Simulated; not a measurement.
**Y_Hf (0) in a 96-atom cell of HfO2 (P2_1/c)**

Wanted: the geometry of Y_Hf at charge 0 in HfO2 (P2_1/c), and the states that it brings. We take a cell of 96 host atoms with 1 Hf taken out and 1 Y put in.

Method: plane-wave PAW DFT, r2SCAN; relaxation and single points of a defect supercell.

## (1) Starting point

The cell holds 96 atoms: 31 Hf, 64 O and 1 Y. Its edges and angles: a = 10.229 Å, b = 10.363 Å, c = 10.593 Å, α = 90.0°, β = 99.5°, γ = 90.0°. It derives from HfO2 (space group P2_1/c). Nearest the centre at fractional (0.638, 0.521, 0.604): Y88 at 0.00 Å, O93 at 2.04 Å, O22 at 2.05 Å, O68 at 2.14 Å, O84 at 2.14 Å, O91 at 2.16 Å, O53 at 2.24 Å, O90 at 2.25 Å.

Screening for the image-charge correction: ε∞ = principal values (4.68, 5.06, 5.10), ε0 = principal values (15.30, 19.46, 21.76), computed on the host (DFPT, PBEsol, on the r2SCAN cell), and a cell off the functional's own equilibrium shifts the ionic part.

The cell's shortest repeat is 10.2 Å.

The run is spin-polarised, with the moment locked to 1 μB.

## (2) Relaxing the atoms, r2SCAN

Each atom starts 0.05 Å or so off its site in a random direction. Forces are taken at one point at (¼, ¼, ¼). The electron count is odd, so at least one spin is unpaired; this run locks the moment at 1 μB.

q0_M1.relax/input.yaml reads:

```yaml
crystal:
  lattice:
    - [10.22945049, 0.0, 0.00878192]
    - [0.0, 10.36262867, 0.0]
    - [-1.7504376, 0.0, 10.44767514]
  atoms:
    - { symbol: Hf, position: [0.13808867, 0.22908642, 0.35413071] }
    - { symbol: Hf, position: [0.36191133, 0.47908642, 0.39586929] }
    - { symbol: Hf, position: [0.36191133, 0.27091358, 0.14586929] }
    - { symbol: Hf, position: [0.13808867, 0.02091358, 0.10413071] }
    - { symbol: O, position: [0.22399849, 0.37118579, 0.48921096] }
    - { symbol: O, position: [0.27600151, 0.12118579, 0.26078904] }
    - { symbol: O, position: [0.27600151, 0.12881421, 0.01078904] }
    - { symbol: O, position: [0.22399849, 0.37881421, 0.23921096] }
    - { symbol: O, position: [0.03497133, 0.16673768, 0.17213161] }
    - { symbol: O, position: [0.46502867, 0.41673768, 0.07786839] }
    - { symbol: O, position: [0.46502867, 0.33326232, 0.32786839] }
    - { symbol: O, position: [0.03497133, 0.08326232, 0.42213161] }
    - { symbol: Hf, position: [0.13808867, 0.22908642, 0.85413071] }
    - { symbol: Hf, position: [0.36191133, 0.47908642, 0.89586929] }
    - { symbol: Hf, position: [0.36191133, 0.27091358, 0.64586929] }
    - { symbol: Hf, position: [0.13808867, 0.02091358, 0.60413071] }
    - { symbol: O, position: [0.22399849, 0.37118579, 0.98921096] }
    - { symbol: O, position: [0.27600151, 0.12118579, 0.76078904] }
    - { symbol: O, position: [0.27600151, 0.12881421, 0.51078904] }
    - { symbol: O, position: [0.22399849, 0.37881421, 0.73921096] }
    - { symbol: O, position: [0.03497133, 0.16673768, 0.67213161] }
    - { symbol: O, position: [0.46502867, 0.41673768, 0.57786839] }
    - { symbol: O, position: [0.46502867, 0.33326232, 0.82786839] }
    - { symbol: O, position: [0.03497133, 0.08326232, 0.92213161] }
    - { symbol: Hf, position: [0.13808867, 0.72908642, 0.35413071] }
    - { symbol: Hf, position: [0.36191133, 0.97908642, 0.39586929] }
    - { symbol: Hf, position: [0.36191133, 0.77091358, 0.14586929] }
    - { symbol: Hf, position: [0.13808867, 0.52091358, 0.10413071] }
    - { symbol: O, position: [0.22399849, 0.87118579, 0.48921096] }
    - { symbol: O, position: [0.27600151, 0.62118579, 0.26078904] }
    - { symbol: O, position: [0.27600151, 0.62881421, 0.01078904] }
    - { symbol: O, position: [0.22399849, 0.87881421, 0.23921096] }
    - { symbol: O, position: [0.03497133, 0.66673768, 0.17213161] }
    - { symbol: O, position: [0.46502867, 0.91673768, 0.07786839] }
    - { symbol: O, position: [0.46502867, 0.83326232, 0.32786839] }
    - { symbol: O, position: [0.03497133, 0.58326232, 0.42213161] }
    - { symbol: Hf, position: [0.13808867, 0.72908642, 0.85413071] }
    - { symbol: Hf, position: [0.36191133, 0.97908642, 0.89586929] }
    - { symbol: Hf, position: [0.36191133, 0.77091358, 0.64586929] }
    - { symbol: Hf, position: [0.13808867, 0.52091358, 0.60413071] }
    - { symbol: O, position: [0.22399849, 0.87118579, 0.98921096] }
    - { symbol: O, position: [0.27600151, 0.62118579, 0.76078904] }
    - { symbol: O, position: [0.27600151, 0.62881421, 0.51078904] }
    - { symbol: O, position: [0.22399849, 0.87881421, 0.73921096] }
    - { symbol: O, position: [0.03497133, 0.66673768, 0.67213161] }
    - { symbol: O, position: [0.46502867, 0.91673768, 0.57786839] }
[... 2 lines left out ...]
    - { symbol: Hf, position: [0.63808867, 0.22908642, 0.35413071] }
    - { symbol: Hf, position: [0.86191133, 0.47908642, 0.39586929] }
    - { symbol: Hf, position: [0.86191133, 0.27091358, 0.14586929] }
    - { symbol: Hf, position: [0.63808867, 0.02091358, 0.10413071] }
[... 8 lines left out ...]
    - { symbol: Hf, position: [0.63808867, 0.22908642, 0.85413071] }
    - { symbol: Hf, position: [0.86191133, 0.47908642, 0.89586929] }
    - { symbol: Hf, position: [0.86191133, 0.27091358, 0.64586929] }
    - { symbol: Hf, position: [0.63808867, 0.02091358, 0.60413071] }
[... 8 lines left out ...]
    - { symbol: Hf, position: [0.63808867, 0.72908642, 0.35413071] }
    - { symbol: Hf, position: [0.86191133, 0.97908642, 0.39586929] }
    - { symbol: Hf, position: [0.86191133, 0.77091358, 0.14586929] }
    - { symbol: Hf, position: [0.63808867, 0.52091358, 0.10413071] }
[... 8 lines left out ...]
    - { symbol: Hf, position: [0.63808867, 0.72908642, 0.85413071] }
    - { symbol: Hf, position: [0.86191133, 0.97908642, 0.89586929] }
    - { symbol: Hf, position: [0.86191133, 0.77091358, 0.64586929] }
    - { symbol: "Y", position: [0.63808867, 0.52091358, 0.60413071] }
    - { symbol: O, position: [0.72399849, 0.87118579, 0.98921096] }
    - { symbol: O, position: [0.77600151, 0.62118579, 0.76078904] }
    - { symbol: O, position: [0.77600151, 0.62881421, 0.51078904] }
    - { symbol: O, position: [0.72399849, 0.87881421, 0.73921096] }
    - { symbol: O, position: [0.53497133, 0.66673768, 0.67213161] }
    - { symbol: O, position: [0.96502867, 0.91673768, 0.57786839] }
    - { symbol: O, position: [0.96502867, 0.83326232, 0.82786839] }
    - { symbol: O, position: [0.53497133, 0.58326232, 0.92213161] }
  host:
    repeats: [2, 2, 2]
    atoms:
      - { symbol: Hf, position: [0.27617734, 0.45817284, 0.70826142] }
      - { symbol: Hf, position: [0.72382266, 0.95817284, 0.79173858] }
      # ... 10 more atoms of the perfect host
basis:
  ecutwfc: 500
  xc_grid: 2
hamiltonian:
  xc: r2scan
  pseudopotentials: { kind: paw, paw: { folder: soft_1 } }
kpoints:
  mp_grid: { grid: [1, 1, 1], shift: [0.25, 0.25, 0.25] }
magnetization:
  spin_polarized: true
  initial_magnetization: 1
  spin_locking: { lock_magnetization: hard }
scf:
  occupations: { method: fixed }
  max_iter: 80
output:
  forces: true
  charged_corrections:
    epsilon: [[5.04, 0.0, 0.14], [0.0, 5.06, 0.0], [0.14, 0.0, 4.74]]
    static_epsilon: [[21.35, 0.0, 1.58], [0.0, 19.46, 0.0], [1.58, 0.0, 15.71]]
    defect_position: [0.638089, 0.520914, 0.604131]
relax:
  f_tol: 0.02
  max_steps: 80
  random_displacement: { amplitude: 0.05, seed: 9811 }
checkpoint:
  write: "../q0_M1.relax.run"
  compress: false
  write_wavefunctions: true
  write_every: 100000
```

On the command line:

```sh
$ dft run input.yaml --threads 32 --pin off --max-ram 56524MiB --backend cuda --events-out ev --progress --plain --runs-dir out --max-vram 78GiB
```

Numbers of over 12 decimals in the logs are rounded to 6 here.

The log of the run:

```text
[... repeated set-up lines and file paths are left out, and long positions are rounded to six places ...]
Warning: This run holds its total moment fixed (magnetization.spin_locking.lock_magnetization: hard) and mixes its density by anderson or broyden (scf.mixing.algorithm, typed or taken by auto). [...]
Engine: dft, aarch64-unknown-linux-gnu
Pseudopotentials: kind: paw
Pseudopotential: Hf, paw, valence charge 26, recommended cutoff 500 eV (meta_gga), soft_1/Hf.paw
Pseudopotential: O, paw, valence charge 6, recommended cutoff 500 eV (meta_gga), soft_1/O.paw
Pseudopotential: Y, paw, valence charge 11, recommended cutoff 500 eV (meta_gga), soft_1/Y.paw
Functional definition: r2SCAN
  parameter k0 = 0.174
  parameter k1 = 0.065
  parameter a1 = 4.9479
  exchange = r2scan_x(k0 = k0, k1 = k1, a1 = a1)
  correlation = r2scan_c
[...]
Crystal: 96 atoms, lattice volume = 1107.655 Å³
Basis set: ecut = 500 eV, 28081 PW (Γ), exchange–correlation on 150×160×160 points (8 copies of the dense FFT grid, shifted against one another)
Bands: 722, of which v1, the nominal top of the filled ones, is band 601 counted from 1 (600 counted from 0)
Symmetry: 1 space group operations
k-points: 1
Non-local potential: Hf, projectors of the file, l = 0: 3, l = 1: 2, l = 2: 2, l = 3: 3
Non-local potential: O, projectors of the file, l = 0: 2, l = 1: 2, l = 2: 1
Non-local potential: Y, projectors of the file, l = 0: 3, l = 1: 2, l = 2: 2, l = 3: 1
PAW form: soft (Blöchl's): semilocal exchange-correlation on the pseudo side does not see the compensation charge
PAW frozen core: Hf, regenerated for the run's functional (the file was generated under x = pbe(κ = 0.804, μ = 0.219515), c = pbe(β = 0.066725))
PAW frozen core: O, regenerated for the run's functional (the file was generated under x = pbe(κ = 0.804, μ = 0.219515), c = pbe(β = 0.066725))
PAW frozen core: Y, regenerated for the run's functional (the file was generated under x = pbe(κ = 0.804, μ = 0.219515), c = pbe(β = 0.066725))
PAW one-centre angular grid: Hf, 974 points (default); XC on 224 Gauss nodes
PAW one-centre angular grid: O, 302 points (default); XC on 160 Gauss nodes
PAW one-centre angular grid: Y, 590 points (default); XC on 160 Gauss nodes
Initial density: superposition of atomic densities (chi_scale 0.1, normalization cell, long waves kept (reshape's long-wave potential 0.17 eV rms))
Starting moments: Σ|m| = 1 μB on 96 of 96 sites
Initial wavefunctions: pseudopotential atomic-orbital guess
[...]
Functional: x = r2scan, c = r2scan; τ floored in thin density (d = 2e-4 eV/Å³)
SCF iter   1: F=—  HF=-528199.419119 eV  |F-HF|=—  |Δ(HF+E_count)|=         —  Δρ=4.55e-2 (↑4.41e-2 ↓4.55e-2)  dr2=7.03e1  dr2_τ=1.32e0  dr2_m=8.25e-2  M=1.000 μB ∫|m|=1.101 μB  β_m=1.20  ethr=3.10e-3  ⟨swp⟩=4.0  Hψ=3918  notcnv=0  defer=226
preconditioner: auto → Resta (q_TF=auto, 2.765 Å⁻¹)  ε∞=4.5  [insulator: Δε(μ)=0.091 eV  Ē_g=20.031 eV  n_scr=410 (ndim 8)  ℏωp=37.6 eV  f_vac=0.007  ε∞_Penn≈4.5]
spin=Collinear: Resta preconditioning applied to the charge; magnetization (m = ρ↑ − ρ↓) channel mixes plain (no charge-response kernel on spin).
SCF iter   2: F=—  HF=-528192.048512 eV  |F-HF|=—  |Δ(HF+E_count)|=    7.37e0  Δρ=3.10e-2 (↑3.10e-2 ↓3.09e-2)  dr2=3.46e1  dr2_τ=4.49e-1  dr2_m=1.18e-2  M=1.000 μB ∫|m|=1.246 μB  β_m=1.20  ethr=3.10e-3  ⟨swp⟩=2.0  Hψ=2430  notcnv=0  defer=230  κ⁻¹=1.0e0(r=1)
[...]
SCF 1 converged in 16 iterations: F = -528188.997035 eV  dr2 = 3.22e-6
[...]
SCF 2 converged in 10 iterations: F = -528191.496939 eV  dr2 = 7.75e-5
[...]
SCF 3 converged in 9 iterations: F = -528192.102863 eV  dr2 = 3.76e-5
[...]
SCF 4 converged in 11 iterations: F = -528192.112333 eV  dr2 = 3.04e-7
[...]
SCF 5 converged in 8 iterations: F = -528192.123040 eV  dr2 = 1.53e-6
[...]
SCF 6 converged in 8 iterations: F = -528192.123412 eV  dr2 = 4.15e-8
[...]
SCF 7 converged in 2 iterations: F = -528192.123412 eV  dr2 = 2.49e-8
[...]
- { symbol: Hf, position: [0.359772, 0.770667, 0.647361] }
    - { symbol: Hf, position: [0.137733, 0.519670, 0.604152] }
    - { symbol: O, position: [0.224122, 0.870350, 0.990858] }
    - { symbol: O, position: [0.275963, 0.620669, 0.761265] }
    - { symbol: O, position: [0.275418, 0.628569, 0.510764] }
    - { symbol: O, position: [0.222755, 0.878841, 0.740623] }
    - { symbol: O, position: [0.035839, 0.666968, 0.671971] }
    - { symbol: O, position: [0.463881, 0.917642, 0.578808] }
    - { symbol: O, position: [0.464119, 0.835097, 0.831338] }
    - { symbol: O, position: [0.036361, 0.582476, 0.922591] }
    - { symbol: Hf, position: [0.640076, 0.228015, 0.354099] }
    - { symbol: Hf, position: [0.862014, 0.479156, 0.395633] }
    - { symbol: Hf, position: [0.861776, 0.271000, 0.145728] }
    - { symbol: Hf, position: [0.639161, 0.020319, 0.103883] }
    - { symbol: O, position: [0.730716, 0.363931, 0.486061] }
    - { symbol: O, position: [0.775905, 0.120193, 0.260451] }
    - { symbol: O, position: [0.775990, 0.129017, 0.010273] }
    - { symbol: O, position: [0.723220, 0.378123, 0.238383] }
    - { symbol: O, position: [0.534445, 0.165682, 0.171688] }
    - { symbol: O, position: [0.965319, 0.416378, 0.078172] }
    - { symbol: O, position: [0.964121, 0.332114, 0.327125] }
    - { symbol: O, position: [0.533367, 0.084401, 0.422646] }
    - { symbol: Hf, position: [0.640253, 0.229207, 0.854344] }
    - { symbol: Hf, position: [0.862850, 0.478361, 0.895766] }
    - { symbol: Hf, position: [0.863863, 0.269121, 0.646290] }
    - { symbol: Hf, position: [0.639452, 0.019571, 0.604847] }
    - { symbol: O, position: [0.723827, 0.371447, 0.990772] }
    - { symbol: O, position: [0.776732, 0.118187, 0.760588] }
    - { symbol: O, position: [0.776176, 0.125379, 0.511324] }
    - { symbol: O, position: [0.731773, 0.369949, 0.746730] }
    - { symbol: O, position: [0.534564, 0.165717, 0.672563] }
    - { symbol: O, position: [0.964273, 0.418280, 0.579584] }
    - { symbol: O, position: [0.969993, 0.334045, 0.828454] }
    - { symbol: O, position: [0.533924, 0.083484, 0.922770] }
    - { symbol: Hf, position: [0.639618, 0.728426, 0.353473] }
    - { symbol: Hf, position: [0.861193, 0.977704, 0.396418] }
    - { symbol: Hf, position: [0.861595, 0.770018, 0.145452] }
    - { symbol: Hf, position: [0.639568, 0.520060, 0.103690] }
    - { symbol: O, position: [0.721500, 0.871804, 0.489510] }
    - { symbol: O, position: [0.775192, 0.619762, 0.257951] }
    - { symbol: O, position: [0.775538, 0.628562, 0.010940] }
    - { symbol: O, position: [0.723736, 0.878291, 0.239063] }
    - { symbol: O, position: [0.534758, 0.668098, 0.168722] }
    - { symbol: O, position: [0.964892, 0.916531, 0.078543] }
    - { symbol: O, position: [0.964021, 0.831753, 0.328174] }
    - { symbol: O, position: [0.527814, 0.586404, 0.412051] }
    - { symbol: Hf, position: [0.638762, 0.730012, 0.853820] }
    - { symbol: Hf, position: [0.862833, 0.978017, 0.895668] }
    - { symbol: Hf, position: [0.861237, 0.768470, 0.645353] }
    - { symbol: Y, position: [0.639419, 0.516348, 0.604978] }
    - { symbol: O, position: [0.724175, 0.871736, 0.989510] }
    - { symbol: O, position: [0.781531, 0.624562, 0.766089] }
    - { symbol: O, position: [0.781709, 0.633470, 0.503508] }
    - { symbol: O, position: [0.723976, 0.878088, 0.739576] }
    - { symbol: O, position: [0.532053, 0.675395, 0.675249] }
    - { symbol: O, position: [0.964232, 0.915565, 0.577866] }
    - { symbol: O, position: [0.966302, 0.833775, 0.828039] }
    - { symbol: O, position: [0.534482, 0.582796, 0.920660] }
```

Run time: 14 s. Hardware: 1 × NVIDIA GB200 with 32 threads of Arm Neoverse V2, shared host; peak memory 4.2 GiB.

Step by step:

```csv
step,energy less that of the first step (eV),largest force component (eV/Å)
1,0.0000,3.3701
2,-2.4999,1.0927
3,-3.1058,0.2041
4,-3.1153,0.2265
5,-3.1260,0.0272
6,-3.1264,0.0102
```

The atoms that moved most (Å, from the sites as typed, ahead of the random displacement, the mean shift of all atoms taken out):

```csv
atom,dx,dy,dz,length
O68,0.068,-0.087,0.078,0.135
O22,-0.108,-0.048,-0.051,0.128
O84,-0.054,0.038,-0.106,0.125
O91,0.073,0.053,-0.077,0.119
O53,0.076,-0.070,-0.034,0.109
O93,-0.034,0.095,0.032,0.106
O90,0.049,0.040,0.054,0.083
O5,-0.076,-0.015,-0.008,0.077
```

The largest force component ends at 0.0102 eV/Å, within the tolerance of 0.02 eV/Å. The energy fell by 3.13 eV, counted from the randomly displaced start.

Neighbours of Y88 at the end:

```csv
atom,distance (Å)
O22,2.167
O93,2.178
O68,2.232
O84,2.289
O91,2.294
O53,2.311
O90,2.338
Hf2,3.352
```

[end of part 1 of 2]

[Logs are printed without paths, hosts, clocks, repeated set-up lines and the standing remarks that a program may print on its own settings, such as how far it seeks lower states.]

[Hosts, paths, dates, database ids (printed as entryN), source tags and the programs' standing remarks are cut or masked in the printed files.]

[A defect's name tells the site on which it was built; relaxed atoms can leave that site.]

[For some hosts the program warned that the k-mesh of the response run may be too coarse for force constants and the static dielectric constant; such warnings are not shown here.]
